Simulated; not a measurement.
# The self-interstitial Li_i (7-fold void) in Li3VO4 (Pmn2_1) at charge +1

Wanted: the geometry of Li_i (7-fold void) at charge +1 in Li3VO4 (Pmn2_1), and the states that it brings. We take a cell of 64 host atoms with 1 Li put in.

Main program and level: unnamed code; plane-wave PAW DFT, PBEsol; relaxation and single points of a defect supercell at fixed charge in a uniform background.

### 1. Set-up

The cell holds 65 atoms: 25 Li, 8 V and 32 O. Cell: a = 9.648 Å, b = 9.648 Å, c = 9.648 Å, α = 98.7°, β = 111.7°, γ = 118.7°. It derives from Li3VO4 (space group Pmn2_1). Nearest the centre at fractional (0.656, 0.388, 0.268): Li65 at 0.00 Å, O37 at 2.05 Å, Li4 at 2.06 Å, Li15 at 2.06 Å, O47 at 2.07 Å, O51 at 2.07 Å, Li23 at 2.08 Å, V28 at 2.27 Å. The cell carries charge +1.

Known beforehand: the electronic dielectric constant, (3.25, 3.13, 3.33), and the static one, (6.65, 6.29, 7.70), from a response run on this crystal (DFPT, PBEsol) at that run's own cell.

The cell's shortest repeat is 9.6 Å.

### 2. Geometry, PBEsol

Each atom starts 0.05 Å or so off its site in a random direction: a symmetric start keeps its symmetry, and would miss off-centre moves and Jahn–Teller distortions. Forces are taken at one point at (¼, ¼, ¼). The cell holds 1 electron fewer than the neutral one, with a uniform background that keeps it neutral on the whole.

qp1.relax/input.yaml reads:

```yaml
crystal:
  lattice:
    - [-6.28601216, 5.41796067, 4.92165736]
    - [6.28601216, -5.41796067, 4.92165736]
    - [6.28601216, 5.41796067, -4.92165736]
  atoms:
    - { symbol: Li, position: [0.33914451, 0.12883353, 0.45779915] }
    - { symbol: Li, position: [0.33914451, 0.62883353, 0.95779915] }
    - { symbol: Li, position: [0.83914451, 0.12883353, 0.95779915] }
    - { symbol: Li, position: [0.83914451, 0.62883353, 0.45779915] }
    - { symbol: Li, position: [0.42103438, 0.38134536, 0.29220085] }
    - { symbol: Li, position: [0.42103438, 0.88134536, 0.79220085] }
    - { symbol: Li, position: [0.92103438, 0.38134536, 0.79220085] }
    - { symbol: Li, position: [0.92103438, 0.88134536, 0.29220085] }
    - { symbol: Li, position: [0.42103438, 0.12883353, 0.03968902] }
    - { symbol: Li, position: [0.42103438, 0.62883353, 0.53968902] }
    - { symbol: Li, position: [0.92103438, 0.12883353, 0.53968902] }
    - { symbol: Li, position: [0.92103438, 0.62883353, 0.03968902] }
    - { symbol: Li, position: [0.33914451, 0.38134536, 0.71031098] }
    - { symbol: Li, position: [0.33914451, 0.88134536, 0.21031098] }
    - { symbol: Li, position: [0.83914451, 0.38134536, 0.21031098] }
    - { symbol: Li, position: [0.83914451, 0.88134536, 0.71031098] }
    - { symbol: Li, position: [0.08861835, 0.25533765, 0.33328069] }
    - { symbol: Li, position: [0.08861835, 0.75533765, 0.83328069] }
    - { symbol: Li, position: [0.58861835, 0.25533765, 0.83328069] }
    - { symbol: Li, position: [0.58861835, 0.75533765, 0.33328069] }
    - { symbol: Li, position: [0.17205696, 0.25533765, 0.91671931] }
    - { symbol: Li, position: [0.17205696, 0.75533765, 0.41671931] }
    - { symbol: Li, position: [0.67205696, 0.25533765, 0.41671931] }
    - { symbol: Li, position: [0.67205696, 0.75533765, 0.91671931] }
    - { symbol: V, position: [0.08546854, 0.00052658, 0.08494196] }
    - { symbol: V, position: [0.08546854, 0.50052658, 0.58494196] }
    - { symbol: V, position: [0.58546854, 0.00052658, 0.58494196] }
    - { symbol: V, position: [0.58546854, 0.50052658, 0.08494196] }
    - { symbol: V, position: [0.16558462, 0.00052658, 0.66505804] }
    - { symbol: V, position: [0.16558462, 0.50052658, 0.16505804] }
    - { symbol: V, position: [0.66558462, 0.00052658, 0.16505804] }
    - { symbol: V, position: [0.66558462, 0.50052658, 0.66505804] }
    - { symbol: O, position: [0.21519257, 0.1676592, 0.27234663] }
    - { symbol: O, position: [0.21519257, 0.6676592, 0.77234663] }
    - { symbol: O, position: [0.71519257, 0.1676592, 0.77234663] }
    - { symbol: O, position: [0.71519257, 0.6676592, 0.27234663] }
    - { symbol: O, position: [0.41314872, 0.32682811, 0.08632061] }
    - { symbol: O, position: [0.41314872, 0.82682811, 0.58632061] }
    - { symbol: O, position: [0.91314872, 0.32682811, 0.58632061] }
    - { symbol: O, position: [0.91314872, 0.82682811, 0.08632061] }
    - { symbol: O, position: [0.21519257, 0.44284594, 0.54753337] }
    - { symbol: O, position: [0.21519257, 0.94284594, 0.04753337] }
    - { symbol: O, position: [0.71519257, 0.44284594, 0.04753337] }
    - { symbol: O, position: [0.71519257, 0.94284594, 0.54753337] }
    - { symbol: O, position: [0.14531257, 0.44284594, 0.97765337] }
    - { symbol: O, position: [0.14531257, 0.94284594, 0.47765337] }
    - { symbol: O, position: [0.64531257, 0.44284594, 0.47765337] }
    - { symbol: O, position: [0.64531257, 0.94284594, 0.97765337] }
    - { symbol: O, position: [0.14531257, 0.1676592, 0.70246663] }
    - { symbol: O, position: [0.14531257, 0.6676592, 0.20246663] }
    - { symbol: O, position: [0.64531257, 0.1676592, 0.20246663] }
    - { symbol: O, position: [0.64531257, 0.6676592, 0.70246663] }
    - { symbol: O, position: [0.37002561, 0.05452162, 0.81550399] }
    - { symbol: O, position: [0.37002561, 0.55452162, 0.31550399] }
    - { symbol: O, position: [0.87002561, 0.05452162, 0.31550399] }
    - { symbol: O, position: [0.87002561, 0.55452162, 0.81550399] }
    - { symbol: O, position: [0.48901763, 0.05452162, 0.43449601] }
    - { symbol: O, position: [0.48901763, 0.55452162, 0.93449601] }
    - { symbol: O, position: [0.98901763, 0.05452162, 0.93449601] }
    - { symbol: O, position: [0.98901763, 0.55452162, 0.43449601] }
    - { symbol: O, position: [0.49050749, 0.32682811, 0.66367939] }
    - { symbol: O, position: [0.49050749, 0.82682811, 0.16367939] }
    - { symbol: O, position: [0.99050749, 0.32682811, 0.16367939] }
    - { symbol: O, position: [0.99050749, 0.82682811, 0.66367939] }
    - { symbol: Li, position: [0.655866, 0.388351, 0.267515] }
  host:
    repeats: [1, 1, 1]
    atoms:
      - { symbol: Li, position: [0.33914451, 0.12883353, 0.45779915] }
      - { symbol: Li, position: [0.33914451, 0.62883353, 0.95779915] }
      # ... 62 more atoms of the perfect host
total_charge: 1
basis:
  ecutwfc: 420
  xc_grid: 2
hamiltonian:
  xc: pbesol
kpoints:
  mp_grid: { grid: [1, 1, 1], shift: [0.25, 0.25, 0.25] }
scf:
  occupations: { method: fixed }
  max_iter: 80
output:
  forces: true
  charged_corrections:
    epsilon: [3.25, 3.13, 3.33]
    static_epsilon: [6.65, 6.29, 7.7]
    defect_position: [0.655866, 0.388351, 0.267515]
relax:
  f_tol: 0.02
  max_steps: 80
  random_displacement: { amplitude: 0.05, seed: 7271 }
checkpoint:
  write: "../qp1.relax.run"
  compress: false
  write_wavefunctions: true
  write_every: 100000
```

Launch:

```
> dft run input.yaml --threads 4 --pin off --max-ram 7536MiB --backend cpu --events-out ev --progress --plain --runs-dir out
```

Numbers of over 12 decimals in the logs are rounded to 6 here.

What it wrote:

```text
[... repeated set-up lines and file paths are left out, and long positions are rounded to six places ...]
Engine: dft, aarch64-unknown-linux-gnu
Pseudopotentials: kind: paw
Pseudopotential: Li, paw, valence charge 3, recommended cutoff 420 eV (normal), Li.paw
Pseudopotential: V, paw, valence charge 13, recommended cutoff 420 eV (normal), V.paw
Pseudopotential: O, paw, valence charge 6, recommended cutoff 420 eV (normal), O.paw
Functional definition: PBEsol
  exchange = pbesol_x
  correlation = pbesol_c
Crystal: 65 atoms, lattice volume = 670.475 Å³
Basis set: ecut = 420 eV, 13091 PW (Γ), exchange–correlation on 144×144×144 points (8 copies of the dense FFT grid, shifted against one another)
Bands: 250, of which v1, the nominal top of the filled ones, is band 185 counted from 1 (184 counted from 0)
Symmetry: 1 space group operations
k-points: 1
Non-local potential: Li, projectors of the file, l = 0: 3, l = 1: 2, l = 2: 1
Non-local potential: V, projectors of the file, l = 0: 3, l = 1: 2, l = 2: 3, l = 3: 1
Non-local potential: O, projectors of the file, l = 0: 2, l = 1: 2, l = 2: 1
PAW form: soft (Blöchl's): semilocal exchange-correlation on the pseudo side does not see the compensation charge
PAW frozen core: V, regenerated for the run's functional, and the local potential with it (the file was generated under x = pbe(κ = 0.804, μ = 0.219515), c = pbe(β = 0.066725))
PAW frozen core: O, regenerated for the run's functional, and the local potential with it (the file was generated under x = pbe(κ = 0.804, μ = 0.219515), c = pbe(β = 0.066725))
PAW one-centre angular grid: Li, 110 points (default); XC on 64 Gauss nodes
PAW one-centre angular grid: V, 590 points (default); XC on 64 Gauss nodes
PAW one-centre angular grid: O, 110 points (default); XC on 64 Gauss nodes
Initial density: superposition of atomic densities (neutral atoms scaled as one to the charged cell's electrons: chi_scale 0, normalization atom), corrected by the library's trained network
Initial wavefunctions: pseudopotential atomic-orbital guess
Functional: x = pbesol(κ = 0.804, μ = 0.123457), c = pbesol(β = 0.046)
SCF iter   1: F=—  HF=-46181.070507 eV  |F-HF|=—  |Δ(HF+E_count)|=         —  Δρ=1.49e-2  dr2=1.80e0  ethr=1.77e-3  ⟨swp⟩=4.0  Hψ=686  notcnv=0  defer=59
preconditioner: auto → Resta (q_TF=auto, 2.471 Å⁻¹)  ε∞=4.8  [insulator: Δε(μ)=3.145 eV  Ē_g=11.741 eV  n_scr=170 (ndim 8)  ℏωp=22.9 eV  f_vac=0.039  ε∞_Penn≈4.8]
SCF iter   2: F=—  HF=-46181.076138 eV  |F-HF|=—  |Δ(HF+E_count)|=   5.63e-3  Δρ=1.65e-2  dr2=1.96e0  ethr=4.85e-4  ⟨swp⟩=2.0  Hψ=336  notcnv=0  defer=59
SCF iter   3: F=—  HF=-46180.811933 eV  |F-HF|=—  |Δ(HF+E_count)|=   2.64e-1  Δρ=2.26e-3  dr2=2.96e-2  ethr=4.85e-4  ⟨swp⟩=2.0  Hψ=290  notcnv=0  defer=62
SCF iter   4: F=—  HF=-46180.807112 eV  |F-HF|=—  |Δ(HF+E_count)|=   4.82e-3  Δρ=1.07e-3  dr2=1.03e-2  ethr=8.00e-6  ⟨swp⟩=2.0  Hψ=369  notcnv=0  defer=63
SCF iter   5: F=—  HF=-46180.806163 eV  |F-HF|=—  |Δ(HF+E_count)|=   9.48e-4  Δρ=5.75e-4  dr2=2.96e-3  ethr=2.78e-6  ⟨swp⟩=3.0  Hψ=346  notcnv=0  defer=63
SCF iter   6: F=—  HF=-46180.805623 eV  |F-HF|=—  |Δ(HF+E_count)|=   5.41e-4  Δρ=3.32e-4  dr2=8.54e-4  ethr=8.00e-7  ⟨swp⟩=2.0  Hψ=404  notcnv=0  defer=62
SCF iter   7: F=—  HF=-46180.805496 eV  |F-HF|=—  |Δ(HF+E_count)|=   1.27e-4  Δρ=1.03e-4  dr2=1.37e-4  ethr=2.31e-7  ⟨swp⟩=2.0  Hψ=292  notcnv=0  defer=62
SCF iter   8: F=—  HF=-46180.805493 eV  |F-HF|=—  |Δ(HF+E_count)|=   2.64e-6  Δρ=1.04e-4  dr2=8.98e-5  ethr=3.70e-8  ⟨swp⟩=2.0  Hψ=319  notcnv=0  defer=62
SCF iter   9: F=—  HF=-46180.805487 eV  |F-HF|=—  |Δ(HF+E_count)|=   5.72e-6  Δρ=6.07e-5  dr2=3.01e-5  ethr=2.43e-8  ⟨swp⟩=2.0  Hψ=260  notcnv=0  defer=62
SCF iter  10: F=-46180.805484 eV  HF=-46180.805485 eV  |F-HF|=9.27e-7  |Δ(HF+E_count)|=   2.44e-6  Δρ=1.45e-5  dr2=1.90e-6  ethr=2.70e-9  ⟨swp⟩=2.0  Hψ=664  notcnv=0
SCF 1 converged in 10 iterations: F = -46180.805484 eV  dr2 = 1.90e-6
  greatest PAW one-centre occupation: 1.000 electrons in one spin orbital (limit 2), on the Li atom at site 3 (counted from 0), in its partial waves of l = 0
relax step   1: F+E_penalty+E_count = -46180.80548404 eV  Δ(F+E_penalty+E_count) = +0.000e0 eV  max|allowed force component| = 4.015e0 eV/Å  Δτ_max = 0.0000 Å  (10 SCF iters, dr2 threshold 1.00e-5 eV, accepted)
[... the SCF cycles and remarks between the steps are left out from here to the last step ...]
relax step   2: F+E_penalty+E_count = -46182.52287173 eV  Δ(F+E_penalty+E_count) = -1.717e0 eV  max|allowed force component| = 1.674e0 eV/Å  Δτ_max = 0.1176 Å  (8 SCF iters, dr2 threshold 1.00e-4 eV, accepted)
relax step   3: F+E_penalty+E_count = -46183.09626165 eV  Δ(F+E_penalty+E_count) = -5.734e-1 eV  max|allowed force component| = 3.496e-1 eV/Å  Δτ_max = 0.2000 Å  (8 SCF iters, dr2 threshold 1.00e-4 eV, accepted)
relax step   4: F+E_penalty+E_count = -46183.12840420 eV  Δ(F+E_penalty+E_count) = -3.214e-2 eV  max|allowed force component| = 1.913e-1 eV/Å  Δτ_max = 0.1620 Å  (8 SCF iters, dr2 threshold 7.64e-6 eV, accepted)
relax step   5: F+E_penalty+E_count = -46183.13600682 eV  Δ(F+E_penalty+E_count) = -7.603e-3 eV  max|allowed force component| = 3.281e-2 eV/Å  Δτ_max = 0.0444 Å  (7 SCF iters, dr2 threshold 2.29e-6 eV, accepted)
SCF iter   1: F=—  HF=-46183.136789 eV  |F-HF|=—  |Δ(HF+E_count)|=         —  Δρ=3.54e-4  dr2=6.46e-4  ethr=1.75e-6  ⟨swp⟩=4.0  Hψ=443  notcnv=0  defer=63
SCF iter   2: F=—  HF=-46183.136715 eV  |F-HF|=—  |Δ(HF+E_count)|=   7.42e-5  Δρ=2.13e-4  dr2=2.32e-4  ethr=1.74e-7  ⟨swp⟩=2.0  Hψ=311  notcnv=0  defer=49
SCF iter   3: F=—  HF=-46183.136705 eV  |F-HF|=—  |Δ(HF+E_count)|=   9.87e-6  Δρ=1.53e-4  dr2=1.72e-4  ethr=6.28e-8  ⟨swp⟩=2.0  Hψ=346  notcnv=0  defer=49
SCF iter   4: F=—  HF=-46183.136669 eV  |F-HF|=—  |Δ(HF+E_count)|=   3.60e-5  Δρ=5.34e-5  dr2=2.28e-5  ethr=4.66e-8  ⟨swp⟩=2.0  Hψ=324  notcnv=0  defer=49
SCF iter   5: F=—  HF=-46183.136385 eV  |F-HF|=—  |Δ(HF+E_count)|=   2.84e-4  Δρ=1.77e-5  dr2=1.99e-6  ethr=6.16e-9  ⟨swp⟩=2.0  Hψ=297  notcnv=0  defer=49
SCF iter   6: F=—  HF=-46183.136386 eV  |F-HF|=—  |Δ(HF+E_count)|=   2.52e-7  Δρ=8.04e-6  dr2=4.48e-7  ethr=5.38e-10  ⟨swp⟩=2.0  Hψ=356  notcnv=0  defer=49
SCF iter   7: F=—  HF=-46183.136386 eV  |F-HF|=—  |Δ(HF+E_count)|=   8.13e-8  Δρ=7.29e-6  dr2=3.99e-7  ethr=1.21e-10  ⟨swp⟩=2.0  Hψ=348  notcnv=0  defer=49
SCF iter   8: F=-46183.136386 eV  HF=-46183.136386 eV  |F-HF|=3.32e-8  |Δ(HF+E_count)|=   1.70e-8  Δρ=2.85e-6  dr2=5.85e-8  ethr=2.70e-11  ⟨swp⟩=2.0  Hψ=682  notcnv=0
SCF 6 converged in 8 iterations: F = -46183.136386 eV  dr2 = 5.85e-8
relax step   6: F+E_penalty+E_count = -46183.13638562 eV  Δ(F+E_penalty+E_count) = -3.788e-4 eV  max|allowed force component| = 5.777e-3 eV/Å  Δτ_max = 0.0090 Å  (8 SCF iters, accepted)
NSCF: frozen V_eff on 1 k-points
the band table was solved once a step of the walk had ended and its energy, with any forces and stress, was formed, with the checks that follow a solve (1033 applications of the Hamiltonian). They found nothing against the state; [...]
SCF converged after 8 iterations
Free energy (F): -46183.136386 eV
Harris-Foulkes:  -46183.136386 eV  (|F-HF|=3.32e-8)
Internal energy: -46183.136386 eV  (E = F + TS)
E sigma→0 (E₀):  -46183.136386 eV
Fermi energy:    3.101489 eV
--- Per-component energies (eV) ---
  E_band       = -4974.270017
  E_kinetic    = 8847.446150
  E_local      = -29061.438355  (includes V_loc(G=0)·N_el)
  E_nonlocal   = 324.534302
  E_hartree    = 11276.025782
  E_xc         = -3637.549509
  E_vxc        = -4660.519627  (∫ρ·V_xc dr)
  E_paw        = -14033.127107  (= ΣΔE_a)
  E_vpaw       = -2976.431784  (= ΣTr[D̂ρ^β])
  E_aug_tail   = 0.081350  (compensation charges beyond the density's cutoff)
  E_ewald      = -19901.435644
  E_core_change = 2.326646  (= ΣΔE_core)
  E_smearing   = -0.000000  (= −TS)
  E_closure    = 0.000000  (closes the sum)
  E_deformation_potential = 15.263239  (in the stress; not in F)
  Σ components = -46183.136386   (vs F -46183.136386, Δ=0.00e0)
--- Forces (eV/Å), atoms counted from 1 ---
  atom   1  Li    -0.00005104     0.00077021     0.00007173
  atom   2  Li     0.00095815    -0.00004074    -0.00019437
  [... 1 atom left out ...]
  atom   4  Li     0.00226039    -0.00019629     0.00018051
  atom   5  Li     0.00120899    -0.00047411     0.00026442
  [... 3 atoms left out ...]
  atom   9  Li    -0.00094955    -0.00040510     0.00017656
  [... 5 atoms left out ...]
  atom  15  Li    -0.00272190    -0.00017041     0.00036909
  [... 7 atoms left out ...]
  atom  23  Li    -0.00013111    -0.00130952     0.00103020
  [... 4 atoms left out ...]
  atom  28  V      0.00008890     0.00144219    -0.00269520
  [... 8 atoms left out ...]
  atom  37  O     -0.00017492    -0.00194848     0.00431821
  [... 9 atoms left out ...]
  atom  47  O      0.00184649     0.00258646    -0.00138311
  [... 3 atoms left out ...]
  atom  51  O     -0.00175291     0.00241206    -0.00154619
  [... 13 atoms left out ...]
  atom  65  Li     0.00022415    -0.00216556     0.00071949
  max |Σ_I F_I| component: 1.94e-5 eV/Å
--- Charged-cell corrections in eV (Makov–Payne, q = +1.000 e, ε = [6.650, 6.290, 7.700]) ---
  F (periodic)     = -46183.136386  (uncorrected; the corrections below are reported, never added to it)
  E_corr1          = +0.345639  (monopole, q²α_M/2ε̄L, of the cell on which ε is isotropic)
  F Makov-Payne    = -46182.790747  (F + E_corr1; no measured alignment; for a localised charge, not one spread in a band: unchecked)
  no potential alignment in this run, which stands beside a crystal: run the host's input off dft write-host-input, and read the two finished runs by dft place-levels (neither reads a slab, a wire or a sheet, whose cell leaves a vacuum)
--- Band table (eV) ---
  k-point 0: bands = ["-59.7975", "-59.7152", "-59.7151", "-59.7060", [... 242 left out ...] "13.7631", "13.8226", "14.0003", "14.0534"]
--- Relaxed structure (6 steps of the walk, 6 accepted, 0 SCFs on fresh bases) ---
  F+E_penalty+E_count = -46183.13638562 eV   max|allowed force component| = 5.777e-3 eV/Å
  atoms:
    - { symbol: Li, position: [0.331815, 0.121181, 0.456060] }
    - { symbol: Li, position: [0.338090, 0.633488, 0.953828] }
    [... 1 atom left out ...]
    - { symbol: Li, position: [0.864554, 0.665578, 0.471975] }
    - { symbol: Li, position: [0.410198, 0.378216, 0.293351] }
    [... 3 atoms left out ...]
    - { symbol: Li, position: [0.410206, 0.116804, 0.031940] }
    [... 5 atoms left out ...]
    - { symbol: Li, position: [0.864547, 0.392535, 0.198942] }
    [... 7 atoms left out ...]
    - { symbol: Li, position: [0.669281, 0.232344, 0.436895] }
    [... 4 atoms left out ...]
    - { symbol: V, position: [0.588471, 0.507731, 0.080699] }
    [... 8 atoms left out ...]
    - { symbol: O, position: [0.431251, 0.333169, 0.098041] }
    [... 9 atoms left out ...]
    - { symbol: O, position: [0.647298, 0.438030, 0.468791] }
    [... 3 atoms left out ...]
    - { symbol: O, position: [0.647324, 0.178483, 0.209225] }
    [... 13 atoms left out ...]
    - { symbol: Li, position: [0.674954, 0.386907, 0.288005] }
```

Elapsed: 52 s, on 4 threads of Arm Neoverse V1, shared host; peak memory 1.4 GiB; 3.3 min of CPU time.

Relaxation path:

```
step  energy less that of the first step (eV)  largest force component (eV/Å)
   1                                   0.0000                          4.0145
   2                                  -1.7174                          1.6736
   3                                  -2.2908                          0.3496
   4                                  -2.3229                          0.1913
   5                                  -2.3305                          0.0328
   6                                  -2.3309                          0.0058
```

The atoms that moved most (Å, from the sites as typed, ahead of the random displacement):

```
atom      dx      dy      dz  length
Li23   0.000   0.220  -0.227   0.316
 Li4   0.161   0.016   0.235   0.285
Li15  -0.161   0.016   0.235   0.285
Li65   0.000   0.223  -0.015   0.224
 O60   0.000  -0.118  -0.114   0.164
 O37   0.000   0.128   0.062   0.142
 O57   0.000   0.009  -0.116   0.116
 O64   0.100   0.051   0.030   0.116
```

The largest force component ends at 0.0058 eV/Å, within the tolerance of 0.02 eV/Å. The energy fell by 2.33 eV, counted from the randomly displaced start.

Neighbours of Li65 at the end:

```csv
atom,distance (Å)
O51,1.889
O47,1.889
O37,2.125
O60,2.125
Li23,2.218
Li15,2.273
Li4,2.273
Li9,2.535
Li5,2.535
V28,2.542
```

(Continued in part 2 of 2.)

[Logs are printed without paths, hosts, clocks, repeated set-up lines and the standing remarks that a program may print on its own settings, such as how far it seeks lower states.]

[Hosts, paths, dates, database ids (printed as entryN), source tags and the programs' standing remarks are cut or masked in the printed files.]

[A defect's name tells the site on which it was built; relaxed atoms can leave that site.]

[For some hosts the program warned that the k-mesh of the response run may be too coarse for force constants and the static dielectric constant; such warnings are not shown here.]
